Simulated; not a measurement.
# K_i (4-fold void) in K4BeP2 (R-3m), charge 0

One charge state (0) of a self-interstitial in K4BeP2 (R-3m), run in a cell of 56 host atoms with 1 K put in.

Program: an electronic-structure code. Level of theory: plane-wave PAW DFT, PBEsol; relaxation and single points of a defect supercell. Results are calculated unless marked as measured.

**1. Set-up**

The cell holds 57 atoms: 33 K, 8 Be and 16 P. Its edges and angles: a = 17.836 Å, b = 17.836 Å, c = 17.836 Å, α = 36.0°, β = 36.0°, γ = 36.0°. It derives from K4BeP2 (space group R-3m). Nearest the centre at fractional (0.220, 0.280, 0.250): K57 at 0.00 Å, K31 at 3.08 Å, K18 at 3.08 Å, K2 at 3.09 Å, K1 at 3.09 Å, K10 at 3.37 Å, K11 at 3.37 Å, P34 at 3.62 Å.

Coordinates:

```xyz
57
Lattice="5.5087 3.1805 16.6627 -5.5087 3.1805 16.6627 0.0000 -6.3609 16.6627" Properties=species:S:1:pos:R:3 pbc="T T T"
K     0.0000    0.0000   15.5678
K     0.0000    0.0000    9.4262
K     0.0000    0.0000   19.7791
K     0.0000    0.0000    5.2149
Be    0.0000    0.0000    0.0000
P     0.0000    0.0000   23.0056
P     0.0000    0.0000    1.9884
K     0.0000   -3.1805   23.8991
K     0.0000   -3.1805   17.7575
K     0.0000   -3.1805   28.1104
K     0.0000   -3.1805   13.5462
Be    0.0000   -3.1805    8.3313
P     0.0000   -3.1805   31.3369
P     0.0000   -3.1805   10.3197
K    -2.7544    1.5902   23.8991
K    -2.7544    1.5902   17.7575
K    -2.7544    1.5902   28.1104
K    -2.7544    1.5902   13.5462
Be   -2.7544    1.5902    8.3313
P    -2.7544    1.5902   31.3369
P    -2.7544    1.5902   10.3197
K    -2.7544   -1.5902   32.2304
K    -2.7544   -1.5902   26.0889
K    -2.7544   -1.5902   36.4417
K    -2.7544   -1.5902   21.8775
Be   -2.7544   -1.5902   16.6627
P    -2.7544   -1.5902   39.6683
P    -2.7544   -1.5902   18.6510
K     2.7544    1.5902   23.8991
K     2.7544    1.5902   17.7575
K     2.7544    1.5902   28.1104
K     2.7544    1.5902   13.5462
Be    2.7544    1.5902    8.3313
P     2.7544    1.5902   31.3369
P     2.7544    1.5902   10.3197
K     2.7544   -1.5902   32.2304
K     2.7544   -1.5902   26.0889
K     2.7544   -1.5902   36.4417
K     2.7544   -1.5902   21.8775
Be    2.7544   -1.5902   16.6627
P     2.7544   -1.5902   39.6683
P     2.7544   -1.5902   18.6510
K     0.0000    3.1805   32.2304
K     0.0000    3.1805   26.0889
K     0.0000    3.1805   36.4417
K     0.0000    3.1805   21.8775
Be    0.0000    3.1805   16.6627
P     0.0000    3.1805   39.6683
P     0.0000    3.1805   18.6510
K     0.0000    0.0000   40.5617
K     0.0000    0.0000   34.4202
K     0.0000    0.0000   44.7731
K     0.0000    0.0000   30.2089
Be    0.0000    0.0000   24.9940
P     0.0000    0.0000   47.9996
P     0.0000    0.0000   26.9823
K    -0.3346    0.0000   12.4970
```

The host's dielectric constants go in as inputs: (4.12, 4.12, 5.00) for the electrons alone, (7.22, 7.22, 11.03) with the ions, computed on the host (DFPT, PBEsol).

The cell's shortest repeat is 11.0 Å.

The run is spin-polarised, with the moment locked to 1 μB.

**2. Relaxation, PBEsol**

The atoms start from small random displacements, which break the site symmetry. Forces are taken at the zone centre alone. The electron count is odd, so at least one spin is unpaired; this run locks the moment at 1 μB.

File q0_M1.relax/input.yaml:

```yaml
crystal:
  lattice:
    - [2.75436286, 1.59023216, 8.3313251]
    - [-2.75436286, 1.59023216, 8.3313251]
    - [0.0, -3.18046426, 8.33132511]
  atoms:
    - { symbol: K, position: [0.62286091, 0.62286091, 0.62286091] }
    - { symbol: K, position: [0.37713909, 0.37713909, 0.37713909] }
    - { symbol: K, position: [0.79135407, 0.79135407, 0.79135407] }
    - { symbol: K, position: [0.20864593, 0.20864593, 0.20864593] }
    - { symbol: Be, position: [0.0, 0.0, 0.0] }
    - { symbol: P, position: [0.92044641, 0.92044641, 0.92044641] }
    - { symbol: P, position: [0.07955359, 0.07955359, 0.07955359] }
  supercell: [2, 2, 2]
  defects:
    - { interstitial: { symbol: K, position: [0.219634, 0.280366, 0.25] } }
basis:
  ecutwfc: 420
  xc_grid: 2
hamiltonian:
  xc: pbesol
kpoints:
  mp_grid: { grid: [1, 1, 1] }
magnetization:
  spin_polarized: true
  initial_magnetization: 1
  spin_locking: { lock_magnetization: hard }
scf:
  occupations: { method: fixed }
  max_iter: 60
output:
  forces: true
  charged_corrections: { epsilon: [4.12, 4.12, 5.0], static_epsilon: [7.22, 7.22, 11.03] }
relax:
  f_tol: 0.02
  max_steps: 80
  random_displacement: { seed: 6533 }
checkpoint:
  write: "../q0_M1.relax.run"
  compress: false
  write_wavefunctions: true
  write_every: 100000
```

The run is started by

```sh
$ dft run input.yaml --threads 4 --pin off --max-ram 6594MiB --backend cpu --events-out ev --progress --plain --runs-dir out
```

Numbers of over 12 decimals in the logs are rounded to 6 here.

Log:

```text
[... repeated set-up lines and file paths are left out, and long positions are rounded to six places ...]
basis.fft_grid_basis auto: the FFT boxes are laid along the combinations [[1, 0, -1], [0, 1, -1], [0, 0, 1]] of the cell's own vectors, 11.017, 11.017 and 17.836 Å long. The dense box has 75×75×120 points. [...]
Engine: dft, aarch64-unknown-linux-gnu
Pseudopotentials: kind: paw
Pseudopotential: K, paw, valence charge 9, recommended cutoff 420 eV (normal), K.paw
Pseudopotential: Be, paw, valence charge 2, recommended cutoff 420 eV (normal), Be.paw
Pseudopotential: P, paw, valence charge 5, recommended cutoff 420 eV (normal), P.paw
Functional definition: PBEsol
  exchange = pbesol_x
  correlation = pbesol_c
Crystal: 57 atoms, lattice volume = 1751.608 Å³
Basis set: ecut = 420 eV, 34279 PW (Γ), FFT grids on a1−a3, a2−a3, a3, exchange–correlation on 150×150×240 points (8 copies of the dense FFT grid, shifted against one another)
Bands: 254, of which v1, the nominal top of the filled ones, is band 197 counted from 1 (196 counted from 0)
Symmetry: 1 space group operations
k-points: 1
Non-local potential: K, projectors of the file, l = 0: 3, l = 1: 2, l = 2: 2
Non-local potential: Be, projectors of the file, l = 0: 2, l = 1: 2, l = 2: 1
Non-local potential: P, projectors of the file, l = 0: 2, l = 1: 2, l = 2: 2
PAW form: soft (Blöchl's): semilocal exchange-correlation on the pseudo side does not see the compensation charge
PAW frozen core: K, regenerated for the run's functional, and the local potential with it (the file was generated under x = pbe(κ = 0.804, μ = 0.219515), c = pbe(β = 0.066725))
PAW frozen core: Be, regenerated for the run's functional, and the local potential with it (the file was generated under x = pbe(κ = 0.804, μ = 0.219515), c = pbe(β = 0.066725))
PAW frozen core: P, regenerated for the run's functional, and the local potential with it (the file was generated under x = pbe(κ = 0.804, μ = 0.219515), c = pbe(β = 0.066725))
PAW one-centre angular grid: K, 110 points (default); XC on 64 Gauss nodes
PAW one-centre angular grid: Be, 110 points (default); XC on 64 Gauss nodes
PAW one-centre angular grid: P, 110 points (default); XC on 64 Gauss nodes
Initial density: superposition of atomic densities (chi_scale 0.1, normalization cell, long waves kept (reshape's long-wave potential 0.15 eV rms))
Starting moments: Σ|m| = 1 μB on 57 of 57 sites
Initial wavefunctions: pseudopotential atomic-orbital guess
Functional: x = pbesol(κ = 0.804, μ = 0.123457), c = pbesol(β = 0.046)
SCF iter   1: F=—  HF=-62615.084177 eV  |F-HF|=—  |Δ(HF+E_count)|=         —  Δρ=1.09e-2 (↑1.03e-2 ↓1.09e-2)  dr2=2.08e1  dr2_m=4.91e-3  M=1.000 μB ∫|m|=1.002 μB  β_m=0.30  ethr=3.10e-3  ⟨swp⟩=7.0  Hψ=1574  notcnv=0  defer=106
preconditioner: auto → Resta (q_TF=auto, 2.127 Å⁻¹)  ε∞=2.4  [insulator: Δε(μ)=0.602 eV  Ē_g=13.528 eV  n_scr=286 (ndim 8)  ℏωp=15.9 eV  f_vac=0.000  ε∞_Penn≈2.4]
spin=Collinear: Resta preconditioning applied to the charge; magnetization (m = ρ↑ − ρ↓) channel mixes plain (no charge-response kernel on spin).
SCF iter   2: F=—  HF=-62611.341103 eV  |F-HF|=—  |Δ(HF+E_count)|=    3.74e0  Δρ=7.31e-3 (↑6.89e-3 ↓7.31e-3)  dr2=7.61e0  dr2_m=2.49e-3  M=1.000 μB ∫|m|=1.010 μB  β_m=0.52  ethr=3.10e-3  ⟨swp⟩=3.0  Hψ=604  notcnv=0  defer=109
SCF iter   3: F=—  HF=-62609.798184 eV  |F-HF|=—  |Δ(HF+E_count)|=    1.54e0  Δρ=2.47e-3 (↑2.40e-3 ↓2.47e-3)  dr2=9.18e-1  dr2_m=3.03e-4  M=1.000 μB ∫|m|=1.060 μB  β_m=0.59  ethr=1.94e-3  ⟨swp⟩=3.5  Hψ=539  notcnv=0  defer=110
SCF iter   4: F=—  HF=-62609.832343 eV  |F-HF|=—  |Δ(HF+E_count)|=   3.42e-2  Δρ=1.11e-3 (↑1.09e-3 ↓1.11e-3)  dr2=5.36e-1  dr2_m=1.01e-4  M=1.000 μB ∫|m|=1.086 μB  β_m=0.55  ethr=2.33e-4  ⟨swp⟩=4.5  Hψ=657  notcnv=0  defer=110
SCF iter   5: F=—  HF=-62609.807471 eV  |F-HF|=—  |Δ(HF+E_count)|=   2.49e-2  Δρ=3.70e-4 (↑3.63e-4 ↓3.70e-4)  dr2=2.42e-2  dr2_m=1.10e-5  M=1.000 μB ∫|m|=1.106 μB  β_m=0.60  ethr=1.36e-4  ⟨swp⟩=5.5  Hψ=523  notcnv=0  defer=110
SCF iter   6: F=—  HF=-62609.816341 eV  |F-HF|=—  |Δ(HF+E_count)|=   8.87e-3  Δρ=1.74e-4 (↑1.74e-4 ↓1.68e-4)  dr2=4.07e-3  dr2_m=2.99e-6  M=1.000 μB ∫|m|=1.115 μB  β_m=0.71  ethr=6.16e-6  ⟨swp⟩=4.0  Hψ=677  notcnv=0  defer=111
SCF iter   7: F=—  HF=-62609.820826 eV  |F-HF|=—  |Δ(HF+E_count)|=   4.48e-3  Δρ=5.26e-5 (↑5.26e-5 ↓5.03e-5)  dr2=5.84e-4  dr2_m=4.83e-7  M=1.000 μB ∫|m|=1.118 μB  β_m=0.75  ethr=1.04e-6  ⟨swp⟩=4.0  Hψ=705  notcnv=0  defer=111
SCF iter   8: F=—  HF=-62609.821152 eV  |F-HF|=—  |Δ(HF+E_count)|=   3.26e-4  Δρ=2.62e-5 (↑2.62e-5 ↓2.48e-5)  dr2=2.64e-4  dr2_m=1.53e-7  M=1.000 μB ∫|m|=1.119 μB  β_m=0.69  ethr=1.49e-7  ⟨swp⟩=4.0  Hψ=871  notcnv=0  defer=111
SCF iter   9: F=—  HF=-62609.821185 eV  |F-HF|=—  |Δ(HF+E_count)|=   3.34e-5  Δρ=1.03e-5 (↑1.03e-5 ↓9.18e-6)  dr2=1.91e-5  dr2_m=2.59e-8  M=1.000 μB ∫|m|=1.119 μB  β_m=0.75  ethr=6.73e-8  ⟨swp⟩=2.5  Hψ=500  notcnv=0  defer=111
SCF iter  10: F=-62609.821204 eV  HF=-62609.821204 eV  |F-HF|=2.12e-7  |Δ(HF+E_count)|=   1.91e-5  Δρ=4.12e-6 (↑4.12e-6 ↓3.85e-6)  dr2=3.22e-6  dr2_m=3.12e-9  M=1.000 μB ∫|m|=1.119 μB  ethr=2.54e-9  ⟨swp⟩=6.0  Hψ=1394  notcnv=0
SCF 1 converged in 10 iterations: F = -62609.821204 eV  dr2 = 3.22e-6
  greatest PAW one-centre occupation: 0.987 electrons in one spin orbital (limit 2), on the K atom at site 56 (counted from 0), in its partial waves of l = 0
relax step   1: F+E_penalty+E_count = -62609.82120419 eV  Δ(F+E_penalty+E_count) = +0.000e0 eV  max|allowed force component| = 1.927e0 eV/Å  Δτ_max = 0.0000 Å  (10 SCF iters, dr2 threshold 1.00e-5 eV, accepted)
[... the SCF cycles and remarks between the steps are left out from here to the last step ...]
relax step   2: F+E_penalty+E_count = -62610.85391990 eV  Δ(F+E_penalty+E_count) = -1.033e0 eV  max|allowed force component| = 9.178e-1 eV/Å  Δτ_max = 0.1955 Å  (6 SCF iters, dr2 threshold 1.00e-4 eV, accepted)
relax step   3: F+E_penalty+E_count = -62611.14383477 eV  Δ(F+E_penalty+E_count) = -2.899e-1 eV  max|allowed force component| = 3.251e-1 eV/Å  Δτ_max = 0.2000 Å  (6 SCF iters, dr2 threshold 5.26e-5 eV, accepted)
relax step   4: F+E_penalty+E_count = -62611.18593990 eV  Δ(F+E_penalty+E_count) = -4.211e-2 eV  max|allowed force component| = 4.293e-2 eV/Å  Δτ_max = 0.1027 Å  (6 SCF iters, dr2 threshold 1.33e-5 eV, accepted)
SCF iter   1: F=—  HF=-62611.187560 eV  |F-HF|=—  |Δ(HF+E_count)|=         —  Δρ=1.45e-4 (↑1.39e-4 ↓1.45e-4)  dr2=2.38e-3  dr2_m=9.59e-7  M=1.000 μB ∫|m|=1.114 μB  β_m=0.30  ethr=7.63e-6  ⟨swp⟩=7.0  Hψ=1215  notcnv=0  defer=110
SCF iter   2: F=—  HF=-62611.187169 eV  |F-HF|=—  |Δ(HF+E_count)|=   3.91e-4  Δρ=9.43e-5 (↑9.05e-5 ↓9.43e-5)  dr2=7.03e-4  dr2_m=6.46e-7  M=1.000 μB ∫|m|=1.114 μB  β_m=0.47  ethr=6.05e-7  ⟨swp⟩=2.0  Hψ=605  notcnv=0  defer=110
SCF iter   3: F=—  HF=-62611.187082 eV  |F-HF|=—  |Δ(HF+E_count)|=   8.72e-5  Δρ=3.39e-5 (↑3.32e-5 ↓3.39e-5)  dr2=1.19e-4  dr2_m=1.56e-7  M=1.000 μB ∫|m|=1.114 μB  β_m=0.52  ethr=1.79e-7  ⟨swp⟩=2.0  Hψ=711  notcnv=0  defer=110
SCF iter   4: F=—  HF=-62611.187085 eV  |F-HF|=—  |Δ(HF+E_count)|=   2.37e-6  Δρ=1.34e-5 (↑1.34e-5 ↓1.32e-5)  dr2=2.95e-5  dr2_m=5.46e-8  M=1.000 μB ∫|m|=1.114 μB  β_m=0.53  ethr=3.04e-8  ⟨swp⟩=2.0  Hψ=499  notcnv=0  defer=110
SCF iter   5: F=—  HF=-62611.188358 eV  |F-HF|=—  |Δ(HF+E_count)|=   1.27e-3  Δρ=4.16e-6 (↑4.16e-6 ↓3.89e-6)  dr2=1.98e-6  dr2_m=1.24e-8  M=1.000 μB ∫|m|=1.114 μB  β_m=0.60  ethr=7.52e-9  ⟨swp⟩=3.0  Hψ=501  notcnv=0  defer=110
SCF iter   6: F=—  HF=-62611.188359 eV  |F-HF|=—  |Δ(HF+E_count)|=   7.06e-7  Δρ=1.62e-6 (↑1.62e-6 ↓1.44e-6)  dr2=4.15e-7  dr2_m=2.87e-9  M=1.000 μB ∫|m|=1.114 μB  β_m=0.73  ethr=5.03e-10  ⟨swp⟩=3.0  Hψ=623  notcnv=0  defer=110
SCF iter   7: F=—  HF=-62611.188359 eV  |F-HF|=—  |Δ(HF+E_count)|=   2.06e-7  Δρ=6.84e-7 (↑6.84e-7 ↓5.88e-7)  dr2=1.32e-7  dr2_m=3.90e-10  M=1.000 μB ∫|m|=1.114 μB  β_m=0.72  ethr=2.54e-11  ⟨swp⟩=5.0  Hψ=1350  notcnv=0
SCF iter   8: F=-62611.188359 eV  HF=-62611.188359 eV  |F-HF|=3.81e-9  |Δ(HF+E_count)|=   2.30e-8  Δρ=2.62e-7 (↑2.62e-7 ↓2.38e-7)  dr2=1.78e-8  dr2_m=2.53e-11  M=1.000 μB ∫|m|=1.114 μB  ethr=2.54e-11  ⟨swp⟩=4.0  Hψ=1180  notcnv=0
SCF 5 converged in 8 iterations: F = -62611.188359 eV  dr2 = 1.78e-8
relax step   5: F+E_penalty+E_count = -62611.18835932 eV  Δ(F+E_penalty+E_count) = -2.419e-3 eV  max|allowed force component| = 4.025e-3 eV/Å  Δτ_max = 0.0250 Å  (8 SCF iters, accepted)
NSCF: frozen V_eff on 1 k-points
the band table was solved once a step of the walk had ended and its energy, with any forces and stress, was formed, with the checks that follow a solve (2605 applications of the Hamiltonian). They found nothing against the state; [...]
SCF converged after 8 iterations
Stability checked in part: among states of this total moment the steps that led to this state did not find it unstable. No probe was made; neither looks for a lower state of another moment (fixed_total_moment; see scf.lower_state_search)
Magnetization: 1.0000 μB (197.0000 up, 196.0000 down)
Absolute magnetization: 1.1175 μB (∫|ρ↑−ρ↓|, with the PAW one-centre terms)
Spin contamination: 0.0018 ħ² per cell (⟨S²⟩ above its minimum at these occupations)
Per-site moments (μB) at R_I (Å): [(0.0062215, 1.322273), (0.00623872, 1.323169), (0.00397344, 1.299668), [... 54 left out ...]
Free energy (F): -62611.188359 eV
Harris-Foulkes:  -62611.188359 eV  (|F-HF|=3.81e-9)
Internal energy: -62611.188359 eV  (E = F + TS)
E sigma→0 (E₀):  -62611.188359 eV
Fermi energy:    4.653785 (↑ 4.653785, ↓ 3.623832) eV
--- Per-component energies (eV) ---
  E_band       = -3654.550039
  E_kinetic    = 9637.289837
  E_local      = -21563.009989  (includes V_loc(G=0)·N_el)
  E_nonlocal   = 1039.418967
  E_hartree    = 7429.699748
  E_xc         = -5525.461422
  E_vxc        = -6522.737077  (∫ρ·V_xc dr)
  E_paw        = -34464.655672  (= ΣΔE_a)
  E_vpaw       = -1104.909882  (= ΣTr[D̂ρ^β])
  E_aug_tail   = -0.000065  (compensation charges beyond the density's cutoff)
  E_ewald      = -19168.843760
  E_core_change = 4.373998  (= ΣΔE_core)
  E_smearing   = -0.000000  (= −TS)
  E_closure    = -0.000000  (closes the sum)
  Σ components = -62611.188359   (vs F -62611.188359, Δ=0.00e0)
--- Forces (eV/Å), atoms counted from 1 ---
  atom   1  K     -0.00007771     0.00003855     0.00076553
  atom   2  K      0.00010946    -0.00044599    -0.00127562
  [... 7 atoms left out ...]
  atom  10  K      0.00035409    -0.00162425    -0.00081838
  atom  11  K     -0.00010399     0.00139294     0.00082771
  [... 6 atoms left out ...]
  atom  18  K      0.00107297     0.00001836     0.00127462
  [... 2 atoms left out ...]
  atom  21  P     -0.00065765     0.00015365     0.00132649
  [... 9 atoms left out ...]
  atom  31  K      0.00031381     0.00026491    -0.00054831
  atom  32  K     -0.00183288    -0.00097009     0.00124903
  [... 1 atom left out ...]
  atom  34  P     -0.00179097    -0.00075109     0.00091054
  [... 22 atoms left out ...]
  atom  57  K     -0.00018950    -0.00087070    -0.00142835
  max |Σ_I F_I| component: 2.37e-5 eV/Å
--- Band table (eV) ---
  k-point 0 ↑: bands = ["-27.3927", "-26.7486", "-26.7475", "-26.6201", [... 246 left out ...] "8.4026", "8.4027", "8.4318", "8.4940"]
  k-point 0 ↓: bands = ["-27.3898", "-26.7457", "-26.7445", "-26.6167", [... 246 left out ...] "8.4519", "8.4521", "8.4770", "8.5342"]
--- Relaxed structure (5 steps of the walk, 5 accepted, 0 SCFs on fresh bases) ---
  F+E_penalty+E_count = -62611.18835932 eV   max|allowed force component| = 4.025e-3 eV/Å
  atoms:
    - { symbol: K, position: [0.319004, 0.320684, 0.321104] }
    - { symbol: K, position: [0.178265, 0.180422, 0.180389] }
    [... 7 atoms left out ...]
    - { symbol: K, position: [0.400426, 0.402751, 0.877977] }
    - { symbol: K, position: [0.096694, 0.098489, 0.623060] }
    [... 6 atoms left out ...]
    - { symbol: K, position: [0.096470, 0.623017, 0.098655] }
    [... 2 atoms left out ...]
    - { symbol: P, position: [0.046326, 0.530309, 0.048099] }
    [... 9 atoms left out ...]
    - { symbol: K, position: [0.876344, 0.402444, 0.402292] }
    - { symbol: K, position: [0.621397, 0.098232, 0.098539] }
    [... 1 atom left out ...]
    - { symbol: P, position: [0.969260, 0.452547, 0.452687] }
    [... 22 atoms left out ...]
    - { symbol: K, position: [0.249150, 0.250666, 0.250364] }
```

Wall time 85 s (4 threads of Arm Neoverse V2, shared host); peak memory 2.7 GiB; 5.6 min of CPU time.

The steps of the relaxation:

```csv
step,energy less that of the first step (eV),largest force component (eV/Å)
1,0.0000,1.9272
2,-1.0327,0.9178
3,-1.3226,0.3251
4,-1.3647,0.0429
5,-1.3672,0.0040
```

The atoms that moved most (Å, from the sites as typed, ahead of the random displacement, the mean shift of all atoms taken out):

```csv
atom,dx,dy,dz,length
K1,-0.006,-0.001,0.446,0.446
K2,-0.008,0.000,-0.439,0.439
K57,0.330,0.004,0.008,0.330
K18,-0.143,0.078,0.091,0.186
K31,-0.140,-0.075,-0.094,0.185
K10,-0.009,0.157,-0.093,0.183
K11,-0.006,-0.155,0.093,0.181
K32,0.131,0.079,0.091,0.178
```

The largest force component ends at 0.0040 eV/Å, within the tolerance of 0.02 eV/Å. The energy fell by 1.37 eV, counted from the randomly displaced start.

Neighbours of K57 at the end:

```csv
atom,distance (Å)
K1,3.509
K2,3.518
K32,3.523
K18,3.524
K10,3.526
K11,3.527
K17,3.527
K31,3.530
```

(Continued in part 2 of 2.)

[Logs are printed without paths, hosts, clocks, repeated set-up lines and the standing remarks that a program may print on its own settings, such as how far it seeks lower states.]

[Hosts, paths, dates, database ids (printed as entryN), source tags and the programs' standing remarks are cut or masked in the printed files.]

[A defect's name tells the site on which it was built; relaxed atoms can leave that site.]

[For some hosts the program warned that the k-mesh of the response run may be too coarse for force constants and the static dielectric constant; such warnings are not shown here.]
